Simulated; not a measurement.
# V_N-V_Al in AlN (F-43m), charge −2, part 2 of 2

Wanted: the geometry of V_N-V_Al at charge −2 in AlN (F-43m), and the states that it brings. We take a cell of 54 host atoms with 1 N and 1 Al taken out.

Plane-wave PAW DFT, r2SCAN; relaxation and single points of a defect supercell at fixed charge in a uniform background.

So far: The structure; Geometry, r2SCAN.

### Step 3. Levels and charges at this geometry

Level of this step: plane-wave PAW DFT, r2SCAN; single point of a charged defect supercell on the structure relaxed with r2SCAN; PAW set soft_1.

Defect states can disperse in a cell of this size, so the energy is taken again at a 2×2×2 shifted mesh, on the relaxed structure. This run also reports how far each state near the gap is spread, and the spin density at the nuclei.

The sampling is now a 2×2×2 shifted mesh.

The input, qm2_M2.point/input.yaml:

```yaml
crystal:
  checkpoint: "../qm2_M2.relax.run"
  host: checkpoint
total_charge: -2
basis:
  ecutwfc: 500
  xc_grid: 2
hamiltonian:
  xc: r2scan
  pseudopotentials: { kind: paw, paw: { folder: soft_1 } }
kpoints:
  mp_grid: { grid: [2, 2, 2], shift: [0.5, 0.5, 0.5] }
magnetization:
  spin_polarized: true
  initial_magnetization: 2
  spin_locking: { lock_magnetization: hard }
scf:
  occupations: { method: fermi_dirac, width: 0.01 }
  max_iter: 80
output:
  forces: true
  eigenvalues: true
  charged_corrections:
    epsilon: 4.64
    static_epsilon: 8.51
    defect_position: [0.375, 0.375, 0.541667]
  eigenstates: { localisation: true }
  populations: true
  efg: {}
checkpoint:
  read: "../qm2_M2.relax.run"
  write: "../qm2_M2.point.run"
  compress: false
  write_wavefunctions: false
  write_every: 100000
```

The run is started by

```console
> dft run input.yaml --threads 4 --pin off --max-ram 7536MiB --backend cpu --events-out ev --progress --plain --runs-dir out
```

Numbers of over 12 decimals in the logs are rounded to 6 here.

The program printed:

```text
[...]
crystal.checkpoint: the structure is that of <dir>, a `relax` run, at its step 11: its result, under r2scan at a charge of -2 e; 52 atoms read, 0 with a starting moment; crystal.structure_sha256 for this input is
[...]
Crystal: 52 atoms, lattice volume = 563.102 Å³
Basis set: ecut = 500 eV, 14331 PW (Γ), exchange–correlation on 144×144×144 points (8 copies of the dense FFT grid, shifted against one another)
Bands: 158, of which v1, the nominal top of the filled ones, is band 105 counted from 1 (104 counted from 0)
Symmetry: 1 space group operations
[...]
k-points: 4 of 8 (time reversal used)
[...]
Stability of the state it starts from, as read at its close in the collinear treatment: not read, because the mixer in use, unlike msr1, does not test its closes by its own steps (another_mixer); its run was given moments
Starting moments: Σ|m| = 2 μB on 52 of 52 sites; this step starts from the density that it was given
[...]
SCF iter  15: F=-24113.159226 eV  HF=-24113.159226 eV  |F-HF|=3.16e-9  |Δ(HF+E_count)|=   3.23e-8  Δρ=1.16e-6 (↑6.62e-7 ↓1.16e-6)  dr2=1.49e-8  dr2_τ=1.93e-10  dr2_m=1.15e-9  M=2.000 μB ∫|m|=2.192 μB  ethr=3.40e-11  ⟨swp⟩=3.8  Hψ=2854  notcnv=0
SCF 1 converged in 15 iterations: F = -24113.159226 eV  dr2 = 1.49e-8
[...]
this state was not tested for a lower state beside it, because the mixer in use, unlike msr1, does not test its closes by its own steps (another_mixer; see scf.mixing.algorithm and scf.lower_state_search)
SCF converged after 15 iterations
Magnetization: 2.0000 μB (106.0000 up, 104.0000 down)
Absolute magnetization: 2.1987 μB (∫|ρ↑−ρ↓|, with the PAW one-centre terms)
[...]
Per-site moments (μB) at R_I (Å): [(0.000525044, 0.779158), (-0.000736873, 0.777774), (0.000822605, 0.777839), [... 49 left out ...]
Free energy (F): -24113.159226 eV
[...]
Internal energy: -24113.159120 eV  (E = F + TS)
E sigma→0 (E₀):  -24113.159173 eV
Entropy (-TS):   -0.000107 eV (-0.002 meV/atom)
Fermi energy:    8.828512 (↑ 10.245587, ↓ 7.741445) eV
[...]
--- Forces (eV/Å), atoms counted from 1 ---
  atom   1  Al     0.03810250     0.04249659     0.09461874
  atom   2  N      0.02311295     0.01377239    -0.10778974
  [... 9 atoms left out ...]
  atom  12  N     -0.10932208     0.06334756    -0.00549912
  [... 3 atoms left out ...]
  atom  16  N     -0.05599811    -0.00495306     0.09346656
  [... 7 atoms left out ...]
  atom  24  N      0.06091963    -0.11782297     0.00069922
  [... 2 atoms left out ...]
  atom  27  Al    -0.02628741    -0.02550676    -0.01425851
  atom  28  N     -0.14526558    -0.15638315    -0.07252033
  [... 2 atoms left out ...]
  atom  31  Al     0.04102749    -0.16201078     0.00082287
  [... 6 atoms left out ...]
  atom  38  N      0.00750659    -0.05358031     0.09213326
  atom  39  Al     0.04025804     0.00234500    -0.30367623
  [... 3 atoms left out ...]
  atom  43  Al    -0.15409685     0.06286468    -0.00395640
  [... 1 atom left out ...]
  atom  45  Al    -0.19808537     0.22273619     0.12834868
  [... 7 atoms left out ...]
  max |Σ_I F_I| component: 2.70e-3 eV/Å
--- PAW observables at the nuclei: V_zz in 10²¹ V/m², potentials from the cell's mean, atoms counted from 1 ---
  [... 22 lines on atoms farther from the defect left out ...]
  atom  12  N  V_zz =    +5.323923   η = 0.0132   by run symmetry: allowed
            electrostatic potential = -516.146661 V   contact ρ = 1412.932530 e/Å³   contact ρ_s (e/Å³): all electrons +0.582487, valence +1.116723
  [... 6 lines on atoms farther from the defect left out ...]
  atom  16  N  V_zz =    +1.423051   η = 0.3741   by run symmetry: allowed
[...]
atom  24  N  V_zz =    +1.738650   η = 0.1075   by run symmetry: allowed
[...]
atom  27  Al V_zz =    +0.776082   η = 0.8970   by run symmetry: allowed
[...]
atom  28  N  V_zz =    -0.454619   η = 0.2160   by run symmetry: allowed
[...]
atom  31  Al V_zz =    +1.617589   η = 0.1777   by run symmetry: allowed
[...]
atom  38  N  V_zz =    +1.425753   η = 0.3478   by run symmetry: allowed
[...]
atom  39  Al V_zz =    -1.745031   η = 0.4389   by run symmetry: allowed
[...]
atom  43  Al V_zz =    +1.694477   η = 0.1240   by run symmetry: allowed
[...]
atom  45  Al V_zz =    -2.378650   η = 0.0723   by run symmetry: allowed
[...]
--- Charged-cell corrections in eV (Makov–Payne, q = -2.000 e, ε = 4.640 of the electrons, 8.510 with the ions) ---
[...]
E_corr1          = +2.170906  (monopole, q²α_M/2εL)
  F Makov-Payne    = n/a  (the rows are of the electrons' constant alone; dft place-levels tells what screens the charge)
[...]
--- Band table (eV; the first three rows and the last of 8) ---
[...]
[... further k-points left out ...]
--- Löwdin populations: 52 sites ---
  site symbol       q [e]    m [muB]
     0     Al      1.9059     0.0041
     1      N      6.0692    -0.0001
  [... 9 atoms left out ...]
    11      N      5.8953     0.5399
  [... 3 atoms left out ...]
    15      N      6.0437     0.0083
  [... 7 atoms left out ...]
    23      N      6.0067     0.2684
  [... 2 atoms left out ...]
    26     Al      2.2297     0.2062
    27      N      6.0684     0.1111
  [... 2 atoms left out ...]
    30     Al      2.2428     0.1394
  [... 6 atoms left out ...]
    37      N      6.0427     0.0074
    38     Al      1.9260    -0.0054
  [... 3 atoms left out ...]
    42     Al      2.2453     0.1381
  [... 1 atom left out ...]
    44     Al      1.9198     0.0025
  [... 7 atoms left out ...]
  spilling = 0.008704 (of n_electrons = 210.000000)
```

It took 3.2 min on 4 threads of Arm Neoverse N1, shared host; peak memory 2.9 GiB; 12 min of CPU time.

Under r2SCAN at a 2×2×2 shifted mesh the largest force component on this structure is 0.30 eV/Å, so it isn't at rest in these settings.

States next to the filling edge at the first k-point, on the run's own zero (eigenstates.tsv). The participation number counts the atoms that a state is spread over, of 52; bands count from 0.

```
spin  band  energy (eV)  occupation  participation  largest share on  share
down    98        6.028        1.00           17.2               N28   0.17
down    99        6.104        1.00           22.2               N28   0.12
down   100        6.121        1.00           22.5               N24   0.10
down   101        6.371        1.00            7.4               N28   0.26
down   102        7.020        1.00           10.5              Al43   0.17
down   103        7.618        1.00            4.7               N28   0.41
down   104        8.005        0.00            3.6               N12   0.42
down   105       10.932        0.00           18.7              Al43   0.12
down   106       11.389        0.00           31.4              Al27   0.09
down   107       11.421        0.00           47.0               Al3   0.04
down   108       11.627        0.00           45.6              Al27   0.04
  up   100        6.053        1.00           19.2               N28   0.14
  up   101        6.095        1.00           26.8               N52   0.08
  up   102        6.614        1.00           13.6               N28   0.15
  up   103        6.872        1.00            6.6               N24   0.33
  up   104        7.199        1.00            4.6               N28   0.41
  up   105        9.820        1.00           12.3              Al43   0.15
  up   106       11.145        0.00           17.8              Al27   0.15
  up   107       11.343        0.00           46.0               Al3   0.04
  up   108       11.563        0.00           45.7              Al27   0.04
  up   109       11.673        0.00           42.1              Al31   0.05
  up   110       11.836        0.00           43.1              Al31   0.04
```

Under r2SCAN at the first k-point of a 2×2×2 shifted mesh, the highest filled state is spin up, spread over 12 of 52 atoms, and the lowest empty one, 1.81 eV below it, is spin down, spread over 4 of 52 atoms.

Valence electrons by atom (Löwdin), nearest atoms first, with the excess over far atoms of the same element, which can also hold differences between inequivalent host sites (the log counts sites from 0):

| atom | distance from the centre (Å) | electrons | excess |
| --- | --- | --- | --- |
| Al43 | 2.29 | 2.245 | 0.331 |
| Al31 | 2.29 | 2.243 | 0.329 |
| Al27 | 2.34 | 2.230 | 0.316 |
| N28 | 2.51 | 6.068 | 0.006 |
| N24 | 2.54 | 6.007 | -0.055 |
| N12 | 2.58 | 5.895 | -0.167 |
| N16 | 3.19 | 6.044 | -0.018 |
| Al39 | 3.19 | 1.926 | 0.012 |

The largest moments in the atoms' spheres: N12 0.36, N24 0.18, N28 0.07, N52 0.05, N42 0.04, N32 0.04 μB.

Contact couplings A = (2/3) μ0 ge μB gN μN ρs / (2S h), for each element's most abundant magnetic isotope:

```
atom  isotope  distance from the centre (Å)  contact spin density (e/Å³)  A (MHz)
Al27     27Al                          2.34                         1.83    157.7
Al31     27Al                          2.29                        0.232     20.0
Al43     27Al                          2.29                        0.190     16.4
 N12      14N                          2.58                        0.582     13.9
 N44      14N                          3.26                        0.554     13.3
 N32      14N                          3.26                        0.545     13.1
Al17     27Al                          3.22                       -0.128    -11.0
Al11     27Al                          3.24                       -0.127    -10.9
 Al9     27Al                          4.98                        0.120     10.3
Al21     27Al                          4.98                        0.118     10.2
```

From the caveats of place-levels on the r2SCAN run of this state at a 2×2×2 shifted mesh, each cut to its opening words:

- charge −2 (2 μB): it parts from the run at its places by a charge that spreads by about 2.1 Å along one vector (1.3 Å or more is wide), by its potential at epsilon 4.64, taken [...]
- charge −2 (2 μB): the host's ions (past the first shell or, of a walk that freed a part, those that it held) aren't shown at rest: they stand up to 0.068 Å off their sites, 0.47 [...]
- charge −2 (2 μB): its moments are held at its close (magnetization.spin_locking), by a field of 1.027 eV a Bohr magneton, and its energy and levels are of the state that this [...]
- charge −2 (2 μB): flagged: stability check not made

### Step 4. What came out

```json
{
  "charge": "−2",
  "total moment": "2.00 μB, locked in the input",
  "energy over the lowest state of this charge, uncorrected": "2.50 eV",
  "energy gained in the first finished relaxation of this state as set up": "2.73 eV, from the randomly displaced start",
  "largest displacement from the ideal sites": "0.21 Å",
  "atoms nearest to the centre": "Al 2.29, Al 2.29, Al 2.34, N 2.51, N 2.54, N 2.58 Å",
  "correction by place-levels, image charge and alignment (r2SCAN)": "2.06 eV",
  "highest filled state at the first k-point": "spin up, spread over 12 of 52 atoms",
  "lowest empty state at the first k-point": "1.81 eV below it, spin down, spread over 4 of 52 atoms"
}
```

**Reading.** At charge −2 the cell relaxes by 2.73 eV from its start (a figure that depends in part on that start) in its first finished relaxation; after the last one (r2SCAN) atoms stand up to 0.21 Å from the ideal sites; at the first k-point the highest filled state is spread over 12 of 52 atoms and the lowest empty one lies 1.81 eV below it. place-levels (r2SCAN) holds charge −2 at 0 μB (lowest) and 2 μB (2.42 eV over the lowest), and puts (−1/−2) at 2.45 eV above the valence top, with a gap of 3.92 eV. Another run of this charge, with another spin or start, lies 2.50 eV lower under r2SCAN at a 2×2×2 shifted mesh, so this is not the ground state. The energy fell by 2.730 eV from the randomly displaced start; against the sites as typed, N12 ends farthest off, by 0.21 Å, once the mean shift is taken out. Keep in mind: r2SCAN makes the gap too small and tends to spread out bound carriers; force components of up to 0.30 eV/Å remain in a run at the final settings.

[Logs are printed without paths, hosts, clocks, repeated set-up lines and the standing remarks that a program may print on its own settings, such as how far it seeks lower states.]

[Hosts, paths, dates, database ids (printed as entryN), source tags and the programs' standing remarks are cut or masked in the printed files.]

[A defect's name tells the site on which it was built; relaxed atoms can leave that site.]

[For some hosts the program warned that the k-mesh of the response run may be too coarse for force constants and the static dielectric constant; such warnings are not shown here.]
